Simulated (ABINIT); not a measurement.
An input for ABINIT 10.8.3 (KF (Pm-3m)):

```
acell 3*1.0 Angstrom
rprim 
  3.258955000000 0.000000000000 0.000000000000
  0.000000000000 3.258955000000 0.000000000000
  0.000000000000 0.000000000000 3.258955000000
ntypat 2
znucl 19 9
natom 2
typat 1 2
xred 
  0.000000000000 0.000000000000 0.000000000000
  0.500000000000 0.500000000000 0.500000000000
pp_dirpath "pseudos"
pseudos "K.upf, F.upf"
ecut 36
ngkpt 4 4 4
nshiftk 1
shiftk 0 0 0
kptopt 1
chksymbreak 0
irdden 1
istwfk *1
nband 94
prtvol 0
optdriver 6
gwr_task "HDIAGO"
paral_kgb 0
occopt 1
indata_prefix "in"
outdata_prefix "out"
tmpdata_prefix "tmp"
```

```sh
OMP_NUM_THREADS=1 mpirun -n 4 abinit run.abi > log
```

Question: How long will it take on 4 MPI ranks of Arm Neoverse V2, shared host, and how much memory?

It took 27 s; on shared hardware allow 13 s to 54 s. Peak host memory was 1.5 GiB.

[Paths, hosts, dates, memory and timing lines, banners, echoed tables and standing remarks are left out of the program output.]

[Logs are printed without paths, hosts, clocks, repeated set-up lines and the standing remarks that a program may print on its own settings, such as how far it seeks lower states.]

[Runs of the session that timed out or met a known fault of the program may be left out.]

[Hosts, paths, dates, database ids (printed as entryN), source tags and the programs' standing remarks are cut or masked in the printed files.]

[G0W0 gaps are taken among the corrected bands and points alone; a level outside them can change the order at an edge.]

[Where the unnamed code stands beside ABINIT at settings called matched, ABINIT's density can come from a denser mesh and the files from another edition; pairs whose starting gaps differed by over 0.03 eV were left out, so agreement reads better than it is.]
